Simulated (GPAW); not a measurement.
## How SrVO3 absorbs and reflects light

Aim: the dielectric function of SrVO3, and the optical constants that follow from it.

Method: DFT, RPBE, plane-wave PAW (GPAW data sets), scalar-relativistic, RPA, optical limit, in GPAW 26.7.0.

This is a report of a sequence of runs, with most program output left out.

### 1. The structure

The structure is cubic, space group Pm-3m (No. 221). The conventional cell has a = 3.841 Å, b = 3.841 Å, c = 3.841 Å, α = 90.00°, β = 90.00°, γ = 90.00°. Nearest to Sr lie 12 O at 2.72 Å. V has 6 O at 1.92 Å nearest. Nearest to O lie 2 V at 1.92 Å and 4 Sr at 2.72 Å. Farther neighbours and most contacts between anions are not listed.

### 2. Ground state

First the ground state: is it a metal or has it a gap?

This step: DFT, RPBE, plane-wave PAW (GPAW data sets), scalar-relativistic, ground state (GPAW 26.7.0).

Contents of gs.py:

```python
from ase import Atoms
from ase.dft.bandgap import bandgap
from gpaw import GPAW, PW, FermiDirac

atoms = Atoms(['Sr', 'V', 'O', 'O', 'O'],
              cell=[[3.84090000, 0.00000000, 0.00000000],
                    [0.00000000, 3.84090000, 0.00000000],
                    [0.00000000, 0.00000000, 3.84090000]],
              scaled_positions=[[0.50000000, 0.50000000, 0.50000000],
                                [0.00000000, 0.00000000, 0.00000000],
                                [0.00000000, 0.00000000, 0.50000000],
                                [0.00000000, 0.50000000, 0.00000000],
                                [0.50000000, 0.00000000, 0.00000000]],
              pbc=[True, True, True])
atoms.set_initial_magnetic_moments([0.0, 2.0, 0.0, 0.0, 0.0])
atoms.calc = GPAW(mode=PW(450), xc='RPBE', kpts={'size': (6, 6, 6), 'gamma': True},
                  occupations=FermiDirac(0.05), maxiter=150, txt='gs.txt')
print('energy (eV)', atoms.get_potential_energy())
print('Fermi level (eV)', atoms.calc.get_fermi_level())
print('valence electrons', atoms.calc.get_number_of_electrons())
print('gap (eV)', bandgap(atoms.calc, output=None)[0])
print('direct gap (eV)', bandgap(atoms.calc, direct=True, output=None)[0])
print('moments', atoms.get_magnetic_moments().round(3).tolist())
atoms.calc.write('gs.gpw')
```

Command:

```
$ OMP_NUM_THREADS=1 python gs.py
```

Run time: 34 s. Hardware: 1 thread of Arm Neoverse V1, shared host; peak memory 0.17 GiB.

Read-outs, printed or worked out from the files:

```
energy       : -34.44 eV
Fermi energy : 8.870 eV
electrons    : 41
site moments : 0.001, 0.467, -0.006, -0.006, -0.006 μB
```

There are states at the Fermi level within the smearing, so the occupations stay smeared and the carriers get a Drude term.

### 3. Bands for the response

The response needs many more empty bands than the density does.

This step: DFT, RPBE, plane-wave PAW (GPAW data sets), scalar-relativistic, bands at fixed density (GPAW 26.7.0).

Contents of nscf.py:

```python
from ase.dft.bandgap import bandgap
from gpaw import GPAW, FermiDirac

calc = GPAW('gs.gpw').fixed_density(kpts={'size': (8, 8, 8), 'gamma': True}, nbands=46, convergence={'bands': 40},
                                    occupations=FermiDirac(0.05), txt='nscf.txt')
print('gap (eV)', bandgap(calc, output=None)[0])
print('direct gap (eV)', bandgap(calc, direct=True, output=None)[0])
calc.write('full.gpw', mode='all')
```

Command:

```
$ OMP_NUM_THREADS=1 python nscf.py
```

Elapsed: 70 s, on 1 thread; peak memory 0.24 GiB.

### 4. Dielectric function, RPA

Local fields let the induced charge screen the field inside the cell, which as a rule lowers ε, most along directions where the density is uneven.

This step: DFT, RPBE, plane-wave PAW (GPAW data sets), scalar-relativistic, RPA, optical limit (GPAW 26.7.0).

Contents of df.py:

```python
from gpaw.response.df import DielectricFunction

df = DielectricFunction('full.gpw', frequencies={'type': 'nonlinear', 'domega0': 0.03, 'omega2': 8},
                        ecut=80,
                        eta=0.1,
                        nbands=40,
                        rate=0.03,
                        txt='df.txt')
for direction in ['x']:
    df.get_dielectric_function(xc='RPA', direction=direction, filename=f'df_{direction}.csv')
```

Command:

```
$ OMP_NUM_THREADS=1 python df.py
```

It took 16 s on 1 thread; peak memory 0.42 GiB.

This step gave:

| Property | Result |
| --- | --- |
| centre of weight of the strongest loss peak in the window | 2.014 eV |

Some rows of df_x.csv (energy; Re and Im without local fields; Re and Im with them):

```text
0.000000, 24560.902958, -0.000000, 24560.760176, -0.000000
0.460735, -106.623283, 18.955877, -106.780767, 18.959182
0.943989, -21.808105, 2.298439, -21.969974, 2.298632
1.451455, -5.780741, 0.744970, -5.949399, 0.743449
1.984998, 0.009813, 0.766081, -0.171680, 0.759613
2.546682, 3.478762, 0.574077, 3.255295, 0.558547
3.138794, 6.006893, 4.756787, 5.794909, 4.512147
3.763875, 3.753627, 6.668504, 3.840032, 6.461451
4.424758, 1.375583, 4.307113, 1.314953, 4.381995
5.124608, 1.724034, 2.352133, 1.592895, 2.382036
5.866977, 2.129131, 2.648395, 1.986313, 2.687159
6.655862, 3.297740, 3.445437, 3.157091, 3.516858
7.495775, 1.071795, 3.740717, 0.731315, 3.730287
8.391833, 1.858310, 2.802230, 1.512002, 2.652850
9.349861, 0.645601, 3.779879, 0.455310, 3.561505
10.376517, -0.106292, 2.860659, -0.147029, 2.713663
11.479449, 1.014655, 2.501908, 0.941216, 1.989678
12.667487, -0.325502, 1.819245, -0.111788, 2.006203
13.950874, 0.359992, 0.737640, 0.182756, 0.815354
```

Sum at mesh points, not converged in k. The Im ε, E ∥ x by photon energy; read off at these points:

photon energy (eV), Im ε, E ∥ x and a bar:
```
    0.500       15.1 ##############################
    0.750        4.6 ########
    1.000        2.0 ###
    1.250        1.1 #
    1.500        0.7 
    1.750        0.6 
    2.000        0.7 
    2.250        0.6 
    2.500        0.5 
    2.750        1.0 #
    3.000        3.0 #####
    3.250        5.2 #########
    3.302        5.4 ##########
    3.500        4.9 #########
    3.750        6.3 ############
    3.850        7.1 #############
    4.000        5.7 ###########
    4.250        4.3 ########
    4.500        4.1 #######
    4.750        3.5 ######
    5.000        2.6 ####
    5.250        2.3 ####
    5.500        2.9 #####
    5.750        3.0 #####
    6.000        2.7 ####
    6.250        2.6 ####
    6.500        2.5 ####
    6.750        3.7 #######
    7.000        3.6 ######
    7.250        4.3 ########
    7.323        4.4 ########
    7.500        3.7 #######
    7.750        2.8 #####
    8.000        2.9 #####
    8.250        3.2 ######
    8.500        3.0 #####
    8.750        3.4 ######
    9.000        3.5 ######
    9.218        3.8 #######
    9.250        3.8 #######
    9.500        3.2 #####
    9.750        2.7 #####
   10.000        3.3 ######
   10.096        3.4 ######
   10.250        3.0 #####
   10.500        2.4 ####
   10.750        2.0 ###
   11.000        1.8 ###
   11.250        1.7 ##
   11.500        2.0 ###
   11.750        2.6 ####
   12.000        2.4 ####
   12.250        2.0 ###
   12.500        2.0 ###
   12.750        1.9 ###
   13.000        1.3 ##
   13.250        1.0 #
   13.500        1.0 #
   13.750        1.0 #
   14.000        0.8 
   14.250        0.6 
   14.500        0.7 
   14.750        0.6
```

Values under 1 per cm are given as 1; sum at mesh points, not converged in k. Absorption coefficient, E ∥ x against photon energy:

| photon energy (eV) | absorption coefficient, E ∥ x (1/cm) |
| --- | --- |
| 0.492 | 4.8e5 |
| 1.010 | 4.4e5 |
| 1.486 | 3.5e5 |
| 1.985 | 1.4e5 |
| 2.508 | 39040 |
| 3.018 | 1.9e5 |
| 3.510 | 3.7e5 |
| 3.980 | 6.4e5 |
| 4.516 | 5.6e5 |
| 4.981 | 4.6e5 |
| 5.515 | 4.7e5 |
| 6.021 | 4.9e5 |
| 6.494 | 4.2e5 |
| 6.985 | 7.2e5 |
| 7.496 | 9.4e5 |
| 8.026 | 7.4e5 |
| 8.516 | 7.8e5 |
| 9.023 | 1.0e6 |
| 9.483 | 1.1e6 |
| 10.026 | 1.2e6 |
| 10.519 | 1.2e6 |
| 11.029 | 9.6e5 |
| 11.479 | 9.2e5 |
| 12.023 | 1.3e6 |
| 12.504 | 1.3e6 |
| 13.000 | 1.3e6 |
| 13.512 | 8.8e5 |
| 14.040 | 7.0e5 |
| 14.493 | 5.3e5 |

Sum at mesh points, not converged in k. The reflectivity at normal incidence, E ∥ x by photon energy; read off at these points:

| photon energy (eV) | reflectivity at normal incidence, E ∥ x (%) |
| --- | --- |
| 0.500 | 96.6 |
| 0.750 | 96.3 |
| 1.000 | 95.6 |
| 1.250 | 94.0 |
| 1.500 | 90.4 |
| 1.750 | 78.5 |
| 2.000 | 21.0 |
| 2.250 | 2.37 |
| 2.500 | 7.35 |
| 2.750 | 14.1 |
| 3.000 | 21.8 |
| 3.250 | 24.9 |
| 3.500 | 23.7 |
| 3.750 | 27.9 |
| 3.936 | 31.5 |
| 4.000 | 29.7 |
| 4.250 | 24.1 |
| 4.500 | 23.0 |
| 4.750 | 21.4 |
| 5.000 | 14.8 |
| 5.250 | 12.3 |
| 5.500 | 15.2 |
| 5.750 | 16.1 |
| 6.000 | 14.1 |
| 6.250 | 13.5 |
| 6.500 | 13.8 |
| 6.750 | 18.8 |
| 7.000 | 18.8 |
| 7.250 | 21.8 |
| 7.438 | 23.6 |
| 7.500 | 22.8 |
| 7.750 | 16.0 |
| 8.000 | 15.5 |
| 8.250 | 18.2 |
| 8.500 | 15.7 |
| 8.750 | 18.5 |
| 9.000 | 20.4 |
| 9.250 | 22.6 |
| 9.350 | 23.5 |
| 9.500 | 22.0 |
| 9.750 | 19.7 |
| 10.000 | 20.4 |
| 10.250 | 24.6 |
| 10.500 | 24.6 |
| 10.750 | 17.7 |
| 11.000 | 16.0 |
| 11.250 | 11.9 |
| 11.500 | 12.4 |
| 11.750 | 17.9 |
| 12.000 | 20.3 |
| 12.250 | 18.8 |
| 12.500 | 19.5 |
| 12.750 | 22.9 |
| 13.000 | 26.8 |
| 13.250 | 18.4 |
| 13.500 | 13.1 |
| 13.750 | 12.9 |
| 14.000 | 11.3 |
| 14.250 | 5.45 |
| 14.500 | 3.62 |
| 14.750 | 2.52 |

The loss function −Im 1/ε at q → 0, E ∥ x has structure finer than the step of the table below, so its rows give means over 0.5 eV, whole bins alone (the curve runs from 0.305 to 15.0 eV). Peaks (eV: height): 2.02: 1.40, 4.93: 0.325, 11.10: 0.553, 14.04: 1.24.

Sum at mesh points, not converged in k. Loss function −Im 1/ε at q → 0, E ∥ x against energy loss; means over each step:

| energy loss (eV) | loss function −Im 1/ε at q → 0, E ∥ x |
| --- | --- |
| 1.0 | 0.00586 |
| 1.5 | 0.0368 |
| 2.0 | 0.713 |
| 2.5 | 0.0864 |
| 3.0 | 0.0632 |
| 3.5 | 0.111 |
| 4.0 | 0.163 |
| 4.5 | 0.228 |
| 5.0 | 0.296 |
| 5.5 | 0.216 |
| 6.0 | 0.230 |
| 6.5 | 0.177 |
| 7.0 | 0.188 |
| 7.5 | 0.257 |
| 8.0 | 0.264 |
| 8.5 | 0.251 |
| 9.0 | 0.249 |
| 9.5 | 0.307 |
| 10.0 | 0.316 |
| 10.5 | 0.424 |
| 11.0 | 0.523 |
| 11.5 | 0.412 |
| 12.0 | 0.428 |
| 12.5 | 0.495 |
| 13.0 | 0.709 |
| 13.5 | 0.964 |
| 14.0 | 1.10 |
| 14.5 | 0.714 |

The Im ε, E ∥ x has structure finer than the step of the table below, so its rows give means over 0.5 eV, whole bins alone (the curve runs from 0.305 to 15.0 eV). Peaks (eV: height): without local fields 3.85: 7.18, 7.32: 4.27, 9.22: 3.98, 10.03: 3.73, 11.71: 3.02; with local fields 3.85: 7.07, 5.66: 3.13, 7.32: 4.37, 9.22: 3.76, 11.71: 2.60.

Sum at mesh points, not converged in k. The Im ε, E ∥ x by photon energy; means over each step:

| photon energy (eV) | without local fields | with local fields |
| --- | --- | --- |
| 1.0 | 2.24 | 2.24 |
| 1.5 | 0.745 | 0.744 |
| 2.0 | 0.639 | 0.633 |
| 2.5 | 0.638 | 0.622 |
| 3.0 | 3.16 | 3.00 |
| 3.5 | 5.62 | 5.40 |
| 4.0 | 5.81 | 5.81 |
| 4.5 | 4.01 | 4.07 |
| 5.0 | 2.68 | 2.71 |
| 5.5 | 2.78 | 2.80 |
| 6.0 | 2.66 | 2.69 |
| 6.5 | 2.82 | 2.87 |
| 7.0 | 3.74 | 3.84 |
| 7.5 | 3.59 | 3.63 |
| 8.0 | 3.05 | 2.95 |
| 8.5 | 3.32 | 3.10 |
| 9.0 | 3.79 | 3.58 |
| 9.5 | 3.44 | 3.22 |
| 10.0 | 3.34 | 3.05 |
| 10.5 | 2.52 | 2.39 |
| 11.0 | 2.05 | 1.84 |
| 11.5 | 2.57 | 2.11 |
| 12.0 | 2.40 | 2.33 |
| 12.5 | 1.92 | 2.01 |
| 13.0 | 1.17 | 1.41 |
| 13.5 | 0.928 | 1.01 |
| 14.0 | 0.718 | 0.785 |
| 14.5 | 0.612 | 0.645 |

From ε follow the optical constants at some laser and lamp lines:

| wavelength (nm) | n | k | R (%) | 1/α |
| --- | --- | --- | --- | --- |
| 1550 | 0.33 | 5.735 | 96.2 | 22 nm |
| 1064 | 0.18 | 3.541 | 94.7 | 24 nm |
| 633 | 0.50 | 0.745 | 28.5 | 68 nm |
| 450 | 2.18 | 0.229 | 14.3 | 157 nm |
| 308 | 1.81 | 1.502 | 28.7 | 16 nm |
| 248 | 1.42 | 0.901 | 14.8 | 22 nm |
| 193 | 1.74 | 0.671 | 12.6 | 23 nm |

In reflection the computed colour is pink-red, dark: x = 0.364, y = 0.202, luminous reflectivity 7 %.

### 5. Outcome

| Property | Result |
| --- | --- |
| centre of weight of the strongest loss peak in the window, first axis | 2.01 eV |

In words: At this level (RPBE, RPA) SrVO3 is a metal. The mesh is too coarse to trust the carriers' weight, the reflectivity or the colour to better than tens of per cent. In reflection the computed colour is pink-red, dark: x = 0.364, y = 0.202, luminous reflectivity 7 %. The carriers' damping of 0.03 eV is typed, not computed; it shapes the response at the lowest energies. The magnetic state comes from one start and need not be the lowest. In this version of GPAW the matrix elements of the optical limit are incomplete, which can lower ε − 1 by up to a tenth where first-row anions or d states rule, and shift it by more in d metals. GPAW's carrier term has the form −ωp²/(ω + i·rate)², which damps like twice the rate and fails at low energy, so the curves leave the lowest energies out. The sum runs over mesh points 0.20 Å⁻¹ apart with no interpolation, so peaks are partly noise of the mesh, and the Drude plasma energy, a sum over the Fermi surface, isn't converged.

[Machine, clock and banner lines and Python warnings are left out of the logs.]

[Logs are printed without paths, hosts, clocks, repeated set-up lines and the standing remarks that a program may print on its own settings, such as how far it seeks lower states.]

[Hosts, paths, dates, database ids (printed as entryN), source tags and the programs' standing remarks are cut or masked in the printed files.]
